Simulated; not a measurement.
# YbPb (P4/mmm): phonon inputs changed, part 2 of 2

Which inputs matter for the phonons of YbPb (P4/mmm), and which break the run?

DFT PBEsol, scalar-relativistic, plane waves, PAW.

So far, highest frequency on the path or at a solved wavevector (cm⁻¹): step 3 (the dispersion) 110.

### Step 5. Test: a typed displacement of 0.03 Å

The change under test: a typed displacement of 0.03 Å. A short step drowns in force noise and a long one picks up anharmonic terms. Against the base run the input also has finite displacements, to which this key belongs, in place of linear response, in a 2×2×2 supercell.

File input.yaml:

```yaml
crystal:
  lattice:
    - [3.5100672859, 0.0, 0.0]
    - [0.0, 3.5100672859, 0.0]
    - [0.0, 0.0, 4.4117092552]
  atoms:
    - { symbol: Yb, position: [0.5, 0.5, 0.5] }
    - { symbol: Pb, position: [0.0, 0.0, 0.0] }
kpoints:
  mp_grid: { grid: [12, 12, 12] }
hamiltonian:
  xc: pbesol
scf:
  occupations: { method: methfessel_paxton, width: 0.2 }
output:
  eigenvalues: true
phonons:
  method: fd
  supercell: [2, 2, 2]
  temperatures: { t_max: 1000, t_step: 50 }
  qpath:
    path:
      - [[0.0, 0.0, 0.0], [0.0, 0.5, 0.0], [0.5, 0.5, 0.0], [0.0, 0.0, 0.0], [0.0, 0.0, 0.5], [0.0, 0.5, 0.5], [0.5, 0.5, 0.5], [0.0, 0.0, 0.5]]
      - [[0.0, 0.5, 0.0], [0.0, 0.5, 0.5]]
      - [[0.5, 0.5, 0.0], [0.5, 0.5, 0.5]]
    npoints: 10
  amplitude: 0.03
```

Launch:

```console
$ dft run input.yaml --threads 8 --pin off --max-ram 14336MiB --backend cpu --events-out ev --progress --plain --runs-dir out
```

Numbers of over 12 decimals in the logs are rounded to 6 here.

The program printed:

```text
[...]
Crystal: 16 atoms, lattice volume = 434.838 Å³
Basis set: ecut = 420 eV, 8529 PW (Γ), exchange–correlation on 96×96×120 points (8 copies of the dense FFT grid, shifted against one another)
Bands: 179, of which v1, the nominal top of the filled ones, is band 152 counted from 1 (151 counted from 0)
Symmetry: 128 space group operations
k-points: 40 of 216
[...]
SCF iter   1: F=—  HF=-203459.797657 eV  |F-HF|=—  |Δ(HF+E_count)|=         —  Δρ=1.55e-7  dr2=2.13e-10  ethr=3.29e-12  ⟨swp⟩=3.0  Hψ=18204  notcnv=0
[...]
SCF iter   2: F=-203459.797657 eV  HF=-203459.797657 eV  |F-HF|=8.73e-11  |Δ(HF+E_count)|=  5.82e-11  S|Δr|=    0.00e0  Δρ=7.91e-8  dr2=7.65e-11  ethr=1.00e-12  ⟨swp⟩=3.2  Hψ=19608  notcnv=0
SCF 1 converged in 2 iterations: F = -203459.797657 eV  dr2 = 7.65e-11
[...]
Crystal: 2 atoms, lattice volume = 54.355 Å³
Basis set: ecut = 420 eV, 1035 PW (Γ), exchange–correlation on 48×48×60 points (8 copies of the dense FFT grid, shifted against one another)
Bands: 23, of which v1, the nominal top of the filled ones, is band 19 counted from 1 (18 counted from 0)
Symmetry: 16 space group operations
k-points: 196 of 1728
[...]
SCF iter   2: F=-25432.474707 eV  HF=-25432.474707 eV  |F-HF|=2.98e-9  |Δ(HF+E_count)|=   2.09e-6  S|Δr|=    0.00e0  Δρ=2.24e-6  dr2=7.30e-10  ethr=1.00e-12  ⟨swp⟩=8.9  Hψ=26644  notcnv=0
SCF 2 converged in 2 iterations: F = -25432.474707 eV  dr2 = 7.30e-10
[...]
Symmetry: 2 space group operations
k-points: 68 of 216 (time reversal used)
[...]
SCF iter  18: F=-203459.795964 eV  HF=-203459.795964 eV  |F-HF|=1.16e-10  |Δ(HF+E_count)|=  2.91e-11  S|Δr|=    0.00e0  Δρ=1.27e-7  dr2=9.41e-11  ethr=1.00e-12  ⟨swp⟩=5.1  Hψ=53743  notcnv=0
SCF 3 converged in 18 iterations: F = -203459.795964 eV  dr2 = 9.41e-11
[...]
SCF iter  18: F=-203459.796179 eV  HF=-203459.796179 eV  |F-HF|=5.82e-11  |Δ(HF+E_count)|=  2.91e-11  S|Δr|=    0.00e0  Δρ=1.19e-7  dr2=3.69e-11  ethr=1.00e-12  ⟨swp⟩=5.0  Hψ=50135  notcnv=0
SCF 4 converged in 18 iterations: F = -203459.796179 eV  dr2 = 3.69e-11
SCF converged after 2 iterations
[...]
Free energy (F): -203459.797657 eV
[...]
Internal energy: -203460.709745 eV  (E = F + TS)
E sigma→0 (E₀):  -203460.025679 eV
Entropy (-TS):   0.912089 eV (57.006 meV/atom)
Fermi energy:    13.357935 eV
[...]
--- Band table (eV; the first three rows and the last of 40) ---
  k-point 0: bands = [... 148 lower, 13.2295, 13.2295, 13.2295, 13.2586, 13.2586, 13.5950, 13.9748, 14.1857, ... 23 higher]
  k-point 1: bands = [... 148 lower, 13.2295, 13.2460, 13.2460, 13.2466, 13.2466, 14.0755, 14.1444, 14.1917, ... 23 higher]
  k-point 2: bands = [... 148 lower, 13.2295, 13.2295, 13.2295, 13.6006, 13.6006, 13.8450, 14.2084, 14.2552, ... 23 higher]
  k-point 39: bands = [... 148 lower, 13.2745, 13.2745, 13.2745, 13.2745, 13.3177, 13.3177, 13.3177, 13.3177, ... 23 higher]
--- Phonons: 2 displaced members + reference (amplitude 0.03 Å, Σ member SCF iterations 36) ---
  symmetry images taken by strict's conditions (phonons.symmetry_images: auto; settled by no image being taken that strict refuses)
  ASR residual: 3.729e-4 → 0.000e0 eV/Å²; symmetrization residual: 7.587e-5 eV/Å²
  largest component of a force at the reference: 1.6e-27 eV/Å
  ASR residual per site (eV/Å²): 3.73e-4 2.91e-4
  Γ frequencies (cm⁻¹): 0.00 0.00 0.00 78.15 78.15 102.23
[...]
```

Wall time 2.9 min (8 threads of AMD EPYC 9R14 (Zen 4), shared host); peak memory 6.3 GiB; 23 min of CPU time.

Numbers from this step:

```
atoms in the supercell               : 16
sum-rule residual before enforcement : 3.73e-4 eV/Å²
mean frequency                       : 67.6 cm⁻¹
Debye temperature (second moment)    : 132 K
logarithmic mean frequency           : 63.5 cm⁻¹
lowest optical zone-centre mode      : 78.15 cm⁻¹
zero-point energy per atom           : 12.58 meV
vibrational entropy at 300 K         : 54.70 J/(mol atoms K)
```

Patterns of degenerate modes are one choice out of their space. Modes at Γ, with each element's share of the kinetic energy:

```tsv
mode	frequency (cm⁻¹)	symmetry	Yb %	Pb %
1	0.0	acoustic	46	54
2	0.0	acoustic	46	54
3	0.0	acoustic	46	54
4	78.2	Eu	54	46
5	78.2	Eu	54	46
6	102.2	A2u	54	46
```

With finite displacements and a typed displacement of 0.03 Å in place of linear response, the modes at Γ move by up to 0.1 cm⁻¹.

### Step 6. Test: response accuracy high

The change under test: response accuracy high. The key sets when the response loops end. Against the base run the input also has a 2×2×2 q mesh.

Edit input.yaml of step 5 so:

```diff
@@ -17,4 +17,4 @@
 phonons:
-  method: fd
-  supercell: [2, 2, 2]
+  method: dfpt
+  qmesh: [2, 2, 2]
   temperatures: { t_max: 1000, t_step: 50 }
@@ -26,2 +26,2 @@
     npoints: 10
-  amplitude: 0.03
+  response_accuracy: high
```

The program printed:

```text
[...]
Crystal: 2 atoms, lattice volume = 54.355 Å³
Basis set: ecut = 420 eV, 1035 PW (Γ), exchange–correlation on 48×48×60 points (8 copies of the dense FFT grid, shifted against one another)
Bands: 23, of which v1, the nominal top of the filled ones, is band 19 counted from 1 (18 counted from 0)
Symmetry: 16 space group operations
k-points: 196 of 1728
[...]
SCF iter   1: F=—  HF=-25432.520113 eV  |F-HF|=—  |Δ(HF+E_count)|=         —  Δρ=2.83e-2  dr2=3.95e-1  ethr=3.10e-3  ⟨swp⟩=5.2  Hψ=19037  notcnv=0
[...]
SCF iter  17: F=-25432.474707 eV  HF=-25432.474707 eV  |F-HF|=1.09e-11  |Δ(HF+E_count)|=  1.09e-11  S|Δr|=    0.00e0  Δρ=6.55e-8  dr2=4.51e-12  ethr=1.00e-12  ⟨swp⟩=7.0  Hψ=25870  notcnv=0
SCF 1 converged in 17 iterations: F = -25432.474707 eV  dr2 = 4.51e-12
[...]
SCF iter   6: F=-25432.474707 eV  HF=-25432.474707 eV  |F-HF|=3.64e-12  |Δ(HF+E_count)|=  7.28e-12  S|Δr|=    0.00e0  Δρ=7.90e-8  dr2=2.37e-12  ethr=1.00e-12  ⟨swp⟩=3.4  Hψ=13587  notcnv=0
SCF 2 converged in 6 iterations: F = -25432.474707 eV  dr2 = 2.37e-12
[...]
SCF converged after 17 iterations
[...]
Free energy (F): -25432.474707 eV
[...]
Internal energy: -25432.588718 eV  (E = F + TS)
E sigma→0 (E₀):  -25432.503210 eV
Entropy (-TS):   0.114011 eV (57.006 meV/atom)
Fermi energy:    13.357935 eV
[...]
--- Band table (eV; the first three rows and the last of 196) ---
  k-point 0: bands = [... 15 lower, 13.1308, 13.1332, 13.1332, 13.5950, 14.1857, 16.8549, 16.8549, 17.3562]
  k-point 1: bands = [... 15 lower, 13.1314, 13.1364, 13.1364, 14.1444, 14.1917, 16.6178, 16.6178, 17.5872]
  k-point 2: bands = [... 15 lower, 13.1326, 13.1460, 13.1460, 14.2084, 14.9314, 16.1900, 16.1900, 18.2608]
  k-point 195: bands = [... 15 lower, 13.1571, 13.1670, 13.1670, 13.1723, 13.1894, 17.0024, 17.4687, 17.4687]
[...]
ASR residual: 3.520e-5 → 0.000e0 eV/Å²; symmetrization residual: 2.426e-7 eV/Å²
  ASR residual per site (eV/Å²): 3.12e-5 3.52e-5
  Γ frequencies (cm⁻¹): 0.00 0.00 0.00 78.09 78.09 102.17
--- Phonons (arbitrary-q DFPT): 6 irreducible q on the 2×2×2 mesh ---
[...]
interpolated dispersion: 93 rows × 6 modes
[...]
```

Run time: 2 min. Hardware: 8 threads; peak memory 1.6 GiB.

Numbers from this step:

```
sum-rule residual before enforcement                  : 3.52e-5 eV/Å²
lowest optical zone-centre mode                       : 78.09 cm⁻¹
lowest mode on the q mesh (acoustic modes at Γ apart) : 28.77 cm⁻¹
zero-point energy per atom                            : 12.57 meV
vibrational entropy at 300 K                          : 54.71 J/(mol atoms K)
```

Frequencies (cm⁻¹) solved at each irreducible wavevector; negative means imaginary. Frequencies by wavevector, by row:

```tsv
q in reciprocal lattice units	star	mode 1	mode 2	mode 3	mode 4	mode 5	mode 6
0 0 0	1	0	0	0	78.1	78.1	102.2
0 0 -0.5	1	51.9	51.9	55.4	55.4	76.6	83.4
0 -0.5 0	2	50.3	54.3	62	73.8	76.1	89.2
0 -0.5 -0.5	2	28.8	42.3	55.5	60.5	105.5	109.5
-0.5 -0.5 0	1	55.4	55.4	63.5	75	102.7	102.7
-0.5 -0.5 -0.5	1	69.5	75	75	79.7	79.7	86.8
```

Patterns of degenerate modes are one choice out of their space. Modes at Γ, with each element's share of the kinetic energy:

```tsv
mode	frequency (cm⁻¹)	symmetry	Yb %	Pb %
1	0.0	acoustic	46	54
2	0.0	acoustic	46	54
3	0.0	acoustic	46	54
4	78.1	Eu	54	46
5	78.1	Eu	54	46
6	102.2	A2u	54	46
```

With response accuracy high the modes at Γ move by less than 0.1 cm⁻¹.

### Step 7. Outcome

```json
{"highest optical mode at the zone centre (no LO-TO term), base": "102 cm⁻¹", "lowest optical zone-centre mode, base": "78.1 cm⁻¹", "highest optical mode at the zone centre (no LO-TO term), a typed displacement of 0.03 Å": "102 cm⁻¹", "lowest optical zone-centre mode, a typed displacement of 0.03 Å": "78.2 cm⁻¹", "highest optical mode at the zone centre (no LO-TO term), response accuracy high": "102 cm⁻¹", "lowest optical zone-centre mode, response accuracy high": "78.1 cm⁻¹"}
```

What this shows: Of the tests that ran, the largest move (3.0 cm⁻¹) comes with Fermi-Dirac smearing 1 eV. With Fermi-Dirac smearing 1 eV the modes at Γ move by up to 3.0 cm⁻¹, and the result is not to be trusted. With finite displacements and a typed displacement of 0.03 Å in place of linear response, the modes at Γ move by up to 0.1 cm⁻¹. With response accuracy high the modes at Γ move by less than 0.1 cm⁻¹. With no gap, or one that is small against the smearing, the frequencies hang on the k mesh and the smearing, most of all near Kohn anomalies. The phonon runs are without spin polarisation, although Yb often carries a moment. The 4f shell is treated without a U, so valence and screening may be off. Spin-orbit coupling is left out, which can matter for the heavy elements here. A phonon run warned that its eigensolver left some bands unconverged in a pass. These are harmonic frequencies at zero temperature: anharmonic shifts, linewidths and thermal expansion are left out.

[Logs are printed without paths, hosts, clocks, repeated set-up lines and the standing remarks that a program may print on its own settings, such as how far it seeks lower states.]

[Hosts, paths, dates, database ids (printed as entryN), source tags and the programs' standing remarks are cut or masked in the printed files.]
